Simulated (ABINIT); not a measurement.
# LiCl (Fm-3m): Bethe-Salpeter spectra with ABINIT, part 3 of 3

Wanted: excitons and ε₂ of LiCl (Fm-3m), with cost.

ABINIT 10.8.3; PBE and many-body steps on it, plane waves. Known limits of the many-body steps: not at the basis limit; bindings not settled in the k mesh.

So far. Step 12 (Empty states on the mesh, 10×10×10 mesh, 19 bands): On this mesh the gap is 6.310 eV.

## (14) Window without empty bands

Level of this step: Bethe-Salpeter equation on PBE with a scissors shift, plane waves, norm-conserving pseudopotentials (ABINIT).

Contents of run.abi:

```
acell 3*1.0 Angstrom
rprim 
  0.000000000000 2.571500000000 2.571500000000
  2.571500000000 0.000000000000 2.571500000000
  2.571500000000 2.571500000000 -0.000000000000
ntypat 2
znucl 3 17
natom 2
typat 1 2
xred 
  0.000000000000 0.000000000000 0.000000000000
  0.500000000000 0.500000000000 0.500000000000
pp_dirpath "pseudos"
pseudos "Li.upf, Cl.upf"
ecut 33
ngkpt 6 6 6
nshiftk 1
shiftk 0 0 0
kptopt 1
chksymbreak 0
istwfk *1
occopt 1
irdwfk 1
optdriver 99
bs_calctype 1
mbpt_sciss 2.723 eV
bs_loband 3
nband 5
bs_exchange_term 1
bs_coulomb_term 11
bs_coupling 0
bs_algorithm 1
bs_freq_mesh 0 12 0.1 eV
zcut 0.15 eV
ecuteps 4
ecutwfn 16.5
inclvkb 2
irdscr 1
indata_prefix "in"
outdata_prefix "out"
tmpdata_prefix "tmp"
```

Run with:

```bash
> OMP_NUM_THREADS=1 mpirun -n 8 abinit run.abi > log
```

Numbers of over 12 decimals in the logs are rounded to 6 here.

Output:

```text
.Version 10.8.3 of ABINIT. v10.8.2 released Aug 2026.

 Symmetries : space group Fm -3 m (#225); Bravais cF (face-center cubic)
================================================================================
 Values of the parameters that define the memory need of the present run
     intxc =       0    ionmov =       0      iscf =       7    lmnmax =       6
     lnmax =       6     mgfft =      27  mpssoang =       3    mqgrid =    3001
     natom =       2  nloc_mem =       1    nspden =       1   nspinor =       1
    nsppol =       1      nsym =      48    n1xccc =    2501    ntypat =       2
    occopt =       1   xclevel =       2
-    mband =           5        mffmem =           1         mkmem =           2
       mpw =         754          nfft =       19683          nkpt =          16
================================================================================
  Rough estimation (10% accuracy) of disk space for files :
================================================================================

--------------------------------------------------------------------------------
------------- Echo of variables that govern the present computation ------------
--------------------------------------------------------------------------------
 -outvars: echo values of preprocessed input variables --------
            acell      1.8897261259E+00  1.8897261259E+00  1.8897261259E+00 Bohr

     bs_algorithm           1
     bs_freq_mesh      0.00000000E+00  4.40991866E-01  3.67493222E-03 Hartree
        bs_loband           3
      chksymbreak           0
             ecut      1.65000000E+01 Hartree
          ecuteps      4.00000000E+00 Hartree
          ecutwfn      1.65000000E+01 Hartree
-          fftalg         312
           irdscr           1
[...]
-  3.00000   3.00000  171031                  znucl, zion, pspdat
12 -101130 1 -1 1944                          pspcod,pspxc,lmax,lloc,mmax
     nproj     2     2     0
  pspatm : epsatm=    2.74360059
         --- l  ekb(1:nproj) -->
[...]
pspatm: atomic psp has been read  and splines computed

- Cl Generated using ONCVPSP code by D. R. Hamann
- 17.00000   7.00000  171031                  znucl, zion, pspdat
12 -101130 2 -1 1028                          pspcod,pspxc,lmax,lloc,mmax
     nproj     2     2     2
  pspatm : epsatm=    9.12776517
         --- l  ekb(1:nproj) -->
[...]
1    3.821713    1.107519
             2   -2.938609   -0.805455
 pspatm: atomic psp has been read  and splines computed

   1.18713658E+02                                ecore*ucvol(ha*bohr**3)
--------------------------------------------------------------------------------

 ==== K-mesh for the wavefunctions ====
 Number of points in the irreducible wedge :    16
 Reduced coordinates and weights :

     1)     0.00000000E+00  0.00000000E+00  0.00000000E+00       0.00463
     2)     1.66666667E-01  0.00000000E+00  0.00000000E+00       0.03704
     3)     3.33333333E-01  0.00000000E+00  0.00000000E+00       0.03704
[...]
Together with 48 symmetry operations and time-reversal symmetry
 yields   216 points in the full Brillouin Zone.

 ==== Q-mesh for the screening function ====
 Number of points in the irreducible wedge :    16
 Reduced coordinates and weights :

[...]
15)    -3.33333333E-01  3.33333333E-01  1.66666667E-01       0.11111
    16)    -3.33333333E-01  5.00000000E-01  1.66666667E-01       0.05556

 Together with 48 symmetry operations and time-reversal symmetry
 yields   216 points in the full Brillouin Zone.

--- !ERROR
message: |
    BSp%nbnds cannot be smaller than homo
    while BSp%nbnds = 5 and Dtset%nelect =    10.00

--- !ERROR
message: |
    BSp%nbnds cannot be smaller than homo
    while BSp%nbnds = 5 and Dtset%nelect =    10.00

--- from the log ---
BSp%nbnds cannot be smaller than homo
    while BSp%nbnds = 5 and Dtset%nelect =    10.00
```

It took 1.8 s on 8 MPI ranks of AMD EPYC 7B13 (Zen 3), shared host; peak memory 0.06 GiB.

The run stopped with an error after 1.8 s.

The program's words: BSp%nbnds cannot be smaller than homo while BSp%nbnds = 5 and Dtset%nelect =    10.00

The fault put into this input: window without empty bands.

## (15) The runs together

Times are wall times on 8 MPI ranks of AMD EPYC 7B13 (Zen 3), shared host, good to a factor of about two.

| run | mesh | transitions | broadening (eV) | direct gap (eV) | lowest state (eV) | binding (eV) | mesh cell's term (eV) | tallest peak (eV) | height | time |
| --- | --- | --- | --- | --- | --- | --- | --- | --- | --- | --- |
| excitons | 6×6×6 | 1944 | 0.15 | 9.008 | 8.060 | 0.948 | 0.764 | 8.60 | 8.44 | 38 s |
| triplet (no exchange term) | 6×6×6 | 1296 | 0.15 | 9.008 | 7.997 | 1.011 | 0.764 | - | - | 15 s |
| beyond Tamm-Dancoff | 6×6×6 | 1296 | 0.15 | 9.008 | 8.070 | 0.938 | 0.764 | 8.60 | 8.21 | 77 s |
| model screening | 6×6×6 | 1944 | 0.15 | 9.008 | - | - | 0.712 | 8.70 | 10.1 | 17 s |
| denser, shifted k mesh (8×8×8) | 8×8×8 | 6144 | 0.15 | 9.050 | - | - | 0.534 | 8.30 | 11.7 | 4 min |
| denser, shifted k mesh (10×10×10) | 10×10×10 | 6000 | 0.15 | 9.035 | - | - | 0.427 | 8.40 | 9.78 | 4.1 min |

## (16) Results

| Quantity | Value |
| --- | --- |
| excitons | lowest state 8.060 eV (not settled in the k mesh) |
| triplet (no exchange term) | lowest state 7.997 eV (not settled in the k mesh) |
| beyond Tamm-Dancoff | lowest state 8.070 eV (not settled in the k mesh) |
| model screening | tallest peak 8.7 eV |
| denser, shifted k mesh (8×8×8) | tallest peak 8.3 eV |
| denser, shifted k mesh (10×10×10) | tallest peak 8.4 eV |

In words: On the 6×6×6 mesh the lowest exciton lies at 8.060 eV, 0.948 eV below the direct gap; one cell of the mesh carries a screened Coulomb term of 0.76 eV, so this binding is not shown settled. Triplet (no exchange term), against «excitons (6×6×6)»: the lowest state moves by −0.063 eV (keys changed: nband, bs_exchange_term and bs_freq_mesh). Triplets are dark. Beyond Tamm-Dancoff, against «excitons (6×6×6)»: the lowest state moves by +0.010 eV (keys changed: nband, bs_coupling and bs_freq_mesh). Model screening, against «excitons (6×6×6)»: the tallest peak goes from 8.60 eV to 8.70 eV (keys changed: bs_coulomb_term, bs_algorithm, irdscr, mdf_epsinf, irdden, bs_haydock_niter and bs_haydock_tol). Denser, shifted k mesh (8×8×8), against «model screening (6×6×6)»: the tallest peak goes from 8.70 eV to 8.30 eV (keys changed: ngkpt, shiftk, kptopt, nband, ecuteps and the band window). Denser, shifted k mesh (10×10×10), against «denser, shifted k mesh (8×8×8)»: the tallest peak goes from 8.30 eV to 8.40 eV (keys changed: ngkpt, nband and the band window). For «beyond Tamm-Dancoff» the program prints the energy to 0.01 eV alone, so further digits and smaller shifts mean nothing. A rigid shift treats all transitions alike. In the G0W0 table the openings from the upper filled bands to the empty bands at the same k run from +2.72 to +3.21 eV (median +3.21), where the shift is +2.72 eV, so peaks stand off by such differences. Lines within a few meV of each other can be one level split by numerical noise, or distinct levels. Screening is static and electronic alone, and only transitions inside the band window count.

[Paths, hosts, dates, memory and timing lines, banners, echoed tables and standing remarks are left out of the program output.]

[Logs are printed without paths, hosts, clocks, repeated set-up lines and the standing remarks that a program may print on its own settings, such as how far it seeks lower states.]

[Runs of the session that timed out or met a known fault of the program may be left out.]

[Hosts, paths, dates, database ids (printed as entryN), source tags and the programs' standing remarks are cut or masked in the printed files.]

[G0W0 gaps are taken among the corrected bands and points alone; a level outside them can change the order at an edge.]

[Where the unnamed code stands beside ABINIT at settings called matched, ABINIT's density can come from a denser mesh and the files from another edition; pairs whose starting gaps differed by over 0.03 eV were left out, so agreement reads better than it is.]
